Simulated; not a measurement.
# Optical spectrum of BeS, level by level

How far do the settings move the optical read-outs of BeS? The cell comes from an older database entry, whose edges can differ from later determinations, mostly by under a per cent.

Method: DFT, PBE, plane-wave PAW, default files, scalar-relativistic, independent-particle optical response without local fields.

The database entry behind the starting cell differs from later determinations by our own check (0.1 to 0.3 % short, probably kX units), so it need not match the best structure at ambient conditions.

## Step 1: Starting point

The structure is cubic, space group F-43m (No. 216). The conventional cell has a = 4.850 Å, b = 4.850 Å, c = 4.850 Å, α = 90.00°, β = 90.00°, γ = 90.00°. Nearest to S lie 4 Be at 2.10 Å. Nearest to Be lie 4 S at 2.10 Å. Farther neighbours and most contacts between anions are not listed.

## Step 2: Spectrum

The spectrum is a sum over vertical transitions between filled and empty bands at the fixed density, so many empty bands are needed.

The input, input.yaml:

```yaml
crystal:
  lattice:
    - [0.0, 2.425, 2.425]
    - [2.425, 0.0, 2.425]
    - [2.425, 2.425, 0.0]
  atoms:
    - { symbol: S, position: [0.75, 0.75, 0.75] }
    - { symbol: Be, position: [0.0, 0.0, 0.0] }
kpoints:
  mp_grid: { grid: [8, 8, 8] }
scf:
  occupations: { method: fixed }
hamiltonian:
  xc: pbe
  pseudopotentials: { kind: paw }
output:
  optics:
    e_range: [0, 22]
    de: 0.05
    sigma: 0.15
    nscf_kmesh: { grid: [12, 12, 12] }
    bands: { spectra_wanted_up_to: 22 }
```

Started as:

```console
$ dft run input.yaml --threads 4 --pin off --max-ram 8192MiB --backend cpu --events-out ev --progress --plain --runs-dir out
```

Numbers of over 12 decimals in the logs are rounded to 6 here.

Log:

```text
[...]
Crystal: 2 atoms, lattice volume = 28.521 Å³
Basis set: ecut = 420 eV, 537 PW (Γ)
Bands: 8, of which v1, the nominal top of the filled ones, is band 4 counted from 1 (3 counted from 0)
[...]
Space group: F-43m (ITA 216), of the structure as read, at distance tolerance 3.1e-5 Å
k-points: 29 of 512 (time reversal used)
[...]
preconditioner: auto → none  [insulator: Δε(μ)=3.109 eV  Ē_g=12.793 eV  n_scr=0 (ndim 8)  ℏωp=19.7 eV  f_vac=0.000  ε∞_Penn≈3.4]
[...]
SCF 1 converged in 8 iterations: F = -996.963261 eV  dr2 = 1.29e-12
[...]
SCF converged after 8 iterations
Free energy (F): -996.963261 eV
[...]
Fermi energy:    5.339949 eV
[...]
(head of the table of spectra)
# eps_inf(xx yy zz) = 5.724193 5.724193 5.724193
# eps_inf_bands = all
# eps_inf_summed_bands(xx yy zz) = 5.715961 5.715961 5.715961
# eps_inf_completed(xx yy zz) = 5.724193 5.724193 5.724193
# k_sum = mesh_cells
# eps2_relative_error = 0.0006
# eps_inf_relative_error = 0.0037
# f_sum_n_eff(xx yy zz) = 6.920754 6.920754 6.920754 of n_electrons = 8.000000
# f_sum_n_eff_momentum_only(xx yy zz) = 9.026415 9.026415 9.026415
# n_bands = 22
# n_bands_set_by = photon_energy
# valid_up_to_ev = 32.157185
# evaluated_top_ev = 49.350000
# all_electron_strengths = true
# band_completion = completed
# lanczos_steps = 7
# wanted_up_to_ev = 22.000000
# change_inside_cells = 0.0001 (estimated)
```

The job ended after 2.5 s (4 threads of Intel Xeon 6975P-C (Granite Rapids), shared host; peak memory 0.47 GiB; 8.8 s of CPU time).

Read-outs, printed or worked out from the files:

```
electronic dielectric constant ε∞, mean over x, y and z (by symmetry where fewer were run) : 5.724
absorption onset, first axis (α over 10⁴ cm⁻¹, or the direct gap if that lies higher)      : 5.652 eV
main peak of Im epsilon, first axis                                                        : 6.943 eV
least direct gap on the mesh                                                               : 5.652 eV
bands summed                                                                               : 22
spectra valid up to                                                                        : 32.16 eV
program's estimate of the k-sum error in Im epsilon                                        : 0.06 %
electrons in the f-sum                                                                     : 6.921
```

Table of Im ε, any direction by photon energy; read off at these points:

```csv
photon energy (eV),"Im ε, any direction"
5.0,0
5.5,0.379
6.0,9.21
6.5,16.3
7.0,24.5
7.5,14.1
8.0,10.9
8.5,8.51
9.0,6.18
9.5,4.61
10.0,3.51
10.5,2.70
11.0,2.25
11.5,2.29
12.0,1.89
12.5,1.72
13.0,1.54
13.5,1.20
14.0,1.00
14.5,0.855
15.0,0.800
15.5,0.641
16.0,0.583
16.5,0.526
17.0,0.471
17.5,0.425
18.0,0.384
18.5,0.319
19.0,0.317
19.5,0.365
20.0,0.352
20.5,0.176
21.0,0.188
21.5,0.159
22.0,0.0918
```

The Im ε, any direction has its highest peak at 6.95 eV. 

## Step 3: Sum at the mesh points, 12×12×12

Without k·p interpolation the sum runs over the mesh points alone, as most programs do it; it is cheaper and noisier.

Changes to input.yaml since step 2:

```diff
@@ -21,2 +21,3 @@
     nscf_kmesh: { grid: [12, 12, 12] }
+    kdotp_interpolation: "off"
     bands: { spectra_wanted_up_to: 22 }
```

Log:

```text
[...]
Crystal: 2 atoms, lattice volume = 28.521 Å³
Basis set: ecut = 420 eV, 537 PW (Γ)
Bands: 8, of which v1, the nominal top of the filled ones, is band 4 counted from 1 (3 counted from 0)
[...]
k-points: 29 of 512 (time reversal used)
[...]
SCF 1 converged in 8 iterations: F = -996.963261 eV  dr2 = 1.29e-12
[...]
SCF converged after 8 iterations
Free energy (F): -996.963261 eV
[...]
Fermi energy:    5.339949 eV
[...]
(head of the table of spectra)
# eps_inf(xx yy zz) = 5.725292 5.725292 5.725292
# eps_inf_bands = all
# eps_inf_summed_bands(xx yy zz) = 5.717061 5.717061 5.717061
# eps_inf_completed(xx yy zz) = 5.725292 5.725292 5.725292
# k_sum = mesh_points (output.optics.kdotp_interpolation: off)
# eps_inf_relative_error = 0.0023
# f_sum_n_eff(xx yy zz) = 6.921936 6.921936 6.921936 of n_electrons = 8.000000
# f_sum_n_eff_momentum_only(xx yy zz) = 9.026410 9.026410 9.026410
# n_bands = 22
# n_bands_set_by = photon_energy
# valid_up_to_ev = 32.157185
# evaluated_top_ev = 49.250000
# all_electron_strengths = true
# band_completion = completed
# lanczos_steps = 7
# wanted_up_to_ev = 22.000000
```

Wall time 1.1 s (4 threads); peak memory 0.31 GiB; 3.5 s of CPU time.

Numbers from this step:

```
electronic dielectric constant ε∞, mean over x, y and z (by symmetry where fewer were run) : 5.725
electrons in the f-sum                                                                     : 6.922
```

The sum runs over mesh points 0.19 Å⁻¹ apart with no interpolation, so peaks are partly noise of the mesh and static values carry its error.

The Im ε has structure finer than the step of the table below, so its rows give means over 1 eV, whole bins alone (the curve runs from 0 to 22 eV). Peaks (eV: height): base run 7.0: 25.1; sum at the mesh points, 12×12×12 6.9: 24.8, 7.5: 19.4.

The runs together. Im ε against photon energy; means over each step:

```
photon energy (eV)  base run  sum at the mesh points, 12×12×12
                 4         0                                 0
                 5    0.0210                            0.0212
                 6      8.47                              8.45
                 7      19.2                              19.0
                 8      11.4                              11.8
                 9      6.29                              5.89
                10      3.56                              3.89
                11      2.41                              2.11
                12      1.92                              2.16
                13      1.52                              1.50
                14      1.01                             0.878
                15     0.771                             0.882
                16     0.584                             0.466
                17     0.473                             0.552
                18     0.380                             0.333
                19     0.331                             0.342
                20     0.314                             0.313
                21     0.181                             0.196
```

ε∞ hardly moves (5.724 to 5.725) and the least direct gap stays at 5.65 eV, in 44 % of the base run's time.

## Step 4: Norm-conserving files

Norm-conserving potentials need a higher cutoff and treat the core region otherwise than PAW, so they check the potentials.

This step: DFT, PBE, plane waves, norm-conserving files, scalar-relativistic, independent-particle optical response without local fields.

Changes to input.yaml since step 3:

```diff
@@ -14,3 +14,3 @@
   xc: pbe
-  pseudopotentials: { kind: paw }
+  pseudopotentials: { kind: nc }
 output:
@@ -21,3 +21,2 @@
     nscf_kmesh: { grid: [12, 12, 12] }
-    kdotp_interpolation: "off"
     bands: { spectra_wanted_up_to: 22 }
```

Log:

```text
[...]
Crystal: 2 atoms, lattice volume = 28.521 Å³
Basis set: ecut = 1800 eV, 4957 PW (Γ)
Bands: 9, of which v1, the nominal top of the filled ones, is band 5 counted from 1 (4 counted from 0)
[...]
k-points: 29 of 512 (time reversal used)
[...]
SCF 1 converged in 6 iterations: F = -692.958189 eV  dr2 = 4.01e-8
[...]
SCF converged after 6 iterations
Free energy (F): -692.958189 eV
[...]
Fermi energy:    5.499308 eV
[...]
(head of the table of spectra)
# eps_inf(xx yy zz) = 5.728553 5.728553 5.728553
# eps_inf_bands = all
# eps_inf_summed_bands(xx yy zz) = 5.720625 5.720625 5.720625
# eps_inf_completed(xx yy zz) = 5.728553 5.728553 5.728553
# k_sum = mesh_cells
# eps2_relative_error = 0.0006
# eps_inf_relative_error = 0.0037
# f_sum_n_eff(xx yy zz) = 7.549216 7.549216 7.549216 of n_electrons = 10.000000
# f_sum_n_eff_momentum_only(xx yy zz) = 9.124528 9.124528 9.124528
# n_bands = 23
# n_bands_set_by = photon_energy
# valid_up_to_ev = 32.170530
# evaluated_top_ev = 135.500000
# band_completion = completed
# lanczos_steps = 13
# wanted_up_to_ev = 22.000000
# change_inside_cells = 0.0001 (estimated)
```

Wall time 7.6 s (4 threads); peak memory 0.84 GiB; 29 s of CPU time.

This step gave:

| Quantity | Value |
| --- | --- |
| electronic dielectric constant ε∞, mean over x, y and z (by symmetry where fewer were run) | 5.729 |
| absorption onset, first axis (α over 10⁴ cm⁻¹, or the direct gap if that lies higher) | 5.663 eV |
| main peak of Im epsilon, first axis | 6.950 eV |
| least direct gap on the mesh | 5.663 eV |
| bands summed | 23 |
| spectra valid up to | 32.17 eV |
| electrons in the f-sum | 7.549 |

The runs together. Table of Im ε by photon energy; read off at these points:

| photon energy (eV) | base run | norm-conserving files |
| --- | --- | --- |
| 5.0 | 0 | 0 |
| 5.5 | 0.379 | 0.329 |
| 6.0 | 9.21 | 9.08 |
| 6.5 | 16.3 | 16.1 |
| 7.0 | 24.5 | 24.6 |
| 7.5 | 14.1 | 14.1 |
| 8.0 | 10.9 | 11.0 |
| 8.5 | 8.51 | 8.57 |
| 9.0 | 6.18 | 6.22 |
| 9.5 | 4.61 | 4.64 |
| 10.0 | 3.51 | 3.53 |
| 10.5 | 2.70 | 2.72 |
| 11.0 | 2.25 | 2.25 |
| 11.5 | 2.29 | 2.31 |
| 12.0 | 1.89 | 1.91 |
| 12.5 | 1.72 | 1.73 |
| 13.0 | 1.54 | 1.56 |
| 13.5 | 1.20 | 1.21 |
| 14.0 | 1.00 | 1.02 |
| 14.5 | 0.855 | 0.867 |
| 15.0 | 0.800 | 0.812 |
| 15.5 | 0.641 | 0.651 |
| 16.0 | 0.583 | 0.593 |
| 16.5 | 0.526 | 0.536 |
| 17.0 | 0.471 | 0.480 |
| 17.5 | 0.425 | 0.435 |
| 18.0 | 0.384 | 0.394 |
| 18.5 | 0.319 | 0.327 |
| 19.0 | 0.317 | 0.323 |
| 19.5 | 0.365 | 0.375 |
| 20.0 | 0.352 | 0.363 |
| 20.5 | 0.176 | 0.184 |
| 21.0 | 0.188 | 0.195 |
| 21.5 | 0.159 | 0.167 |
| 22.0 | 0.0918 | 0.0964 |

ε∞ hardly moves (5.724 to 5.729), the least direct gap hardly moves (5.652 to 5.663 eV), the onset hardly moves (5.652 to 5.663 eV) and the main peak hardly moves (6.943 to 6.950 eV), at 3.0 times the base run's time.

## Step 5: All-electron LAPW

An all-electron basis checks the pseudopotential approximation; it sums at mesh points, without interpolation.

This step: DFT, PBE, all-electron LAPW, scalar-relativistic, independent-particle optical response without local fields.

Changes to input.yaml since step 4:

```diff
@@ -14,3 +14,3 @@
   xc: pbe
-  pseudopotentials: { kind: nc }
+  pseudopotentials: { kind: all_electron, lapw: {} }
 output:
```

Log:

```text
[...]
Crystal: 2 atoms, lattice volume = 28.521 Å³
Basis set: ecut = 270.392269 eV, 283 PW (Γ), exchange–correlation at level 2
Bands: 13, of which v1, the nominal top of the filled ones, is band 9 counted from 1 (8 counted from 0)
[...]
k-points: 29 of 512 (time reversal used)
[...]
SCF 1 converged in 8 iterations: F = -11266.724531 eV  dr2 = 5.89e-13
[...]
SCF converged after 8 iterations
Free energy (F): -11266.724531 eV
[...]
Fermi energy:    6.070894 eV
[...]
(head of the table of spectra)
# eps_inf(xx yy zz) = 5.720662 5.720662 5.720662
# eps_inf_bands = summed_not_served
# eps_inf_summed_bands(xx yy zz) = 5.720662 5.720662 5.720662
# eps_inf_relative_error = 0.0023
# f_sum_n_eff(xx yy zz) = 8.822594 8.822594 8.822594 of n_electrons = 18.000000
# n_bands = 29
# n_bands_set_by = photon_energy
# valid_up_to_ev = 36.941512
# evaluated_top_ev = 246.500000
```

The job ended after 2.3 s (4 threads; peak memory 0.3 GiB).

Read-outs, printed or worked out from the files:

```
electronic dielectric constant ε∞, mean over x, y and z (by symmetry where fewer were run) : 5.721
least direct gap on the mesh                                                               : 5.653 eV
bands summed                                                                               : 29
spectra valid up to                                                                        : 36.94 eV
electrons in the f-sum                                                                     : 8.823
```

The sum runs over mesh points 0.19 Å⁻¹ apart with no interpolation, so peaks are partly noise of the mesh and static values carry its error.

The Im ε has structure finer than the step of the table below, so its rows give means over 0.5 eV, whole bins alone (the curve runs from 0 to 22 eV). Peaks (eV: height): base run 6.95: 25.1; all-electron LAPW 6.90: 24.8, 7.55: 19.4.

The runs together. Im ε against photon energy; means over each step:

```
photon energy (eV)  base run  all-electron LAPW
               5.0    4.8e-5             2.9e-5
               5.5     0.996               1.07
               6.0      8.87               8.65
               6.5      16.5               16.7
               7.0      21.9               20.0
               7.5      14.1               17.4
               8.0      11.1               10.7
               8.5      8.58               6.45
               9.0      6.20               5.96
               9.5      4.62               6.67
              10.0      3.52               3.61
              10.5      2.72               1.71
              11.0      2.33               1.81
              11.5      2.29               2.87
              12.0      1.89               2.30
              12.5      1.72               1.36
              13.0      1.53               1.65
              13.5      1.20               1.15
              14.0      1.00              0.939
              14.5     0.860              0.864
              15.0     0.787              0.931
              15.5     0.652              0.615
              16.0     0.584              0.422
              16.5     0.527              0.601
              17.0     0.472              0.542
              17.5     0.425              0.417
              18.0     0.383              0.309
              18.5     0.326              0.357
              19.0     0.324              0.338
              19.5     0.365              0.398
              20.0     0.338              0.304
              20.5     0.190              0.163
              21.0     0.187              0.226
              21.5     0.157              0.152
```

ε∞ stays at 5.72 and the least direct gap stays at 5.65 eV, at about the same cost. This run lacks the estimate for the higher bands; the summed bands alone gave 5.72 in the other. Part of this change is the error of a sum at mesh points without interpolation, not the method.

## Step 6: Runs side by side

Times are for 4 threads of Intel Xeon 6975P-C (Granite Rapids), shared host. Results by setting:

```
no.                                                 run  electronic dielectric constant ε∞, mean over x, y and z (by symmetry where fewer were run)  least direct gap on the mesh (eV)   time  memory (GiB)
  1                                            spectrum                                                                                       5.724                              5.652  2.5 s          0.47
  2  sum at the mesh points, 12×12×12 (k not converged)                                                                                       5.725                              5.652  1.1 s          0.31
  3                               norm-conserving files                                                                                       5.729                              5.663  7.6 s          0.84
  4                 all-electron LAPW (k not converged)                                                                                       5.721                              5.653  2.3 s          0.30
```

## Step 7: Results

```json
{
 "electronic dielectric constant ε∞, mean over x, y and z (by symmetry where fewer were run) (independent particles)": "5.72",
 "absorption onset, first axis (α over 10⁴ cm⁻¹, or the direct gap if that lies higher)": "5.65 eV",
 "main peak of Im epsilon, first axis": "6.94 eV"
}
```

ε∞ changes by under 1 % in “all-electron LAPW”, “norm-conserving files” and “sum at the mesh points, 12×12×12”. Lines 0.15 eV wide carry a tail of absorption under the direct gap, past the threshold already at 5.44 eV. Excitons and phonon-assisted transitions are missing, and so are local fields; PBE gaps are as a rule too small, which pulls the onset down and ε∞ up. In the base run ε includes the program's bounded estimate of what the bands above those summed add.

[Logs are printed without paths, hosts, clocks, repeated set-up lines and the standing remarks that a program may print on its own settings, such as how far it seeks lower states.]

[Hosts, paths, dates, database ids (printed as entryN), source tags and the programs' standing remarks are cut or masked in the printed files.]
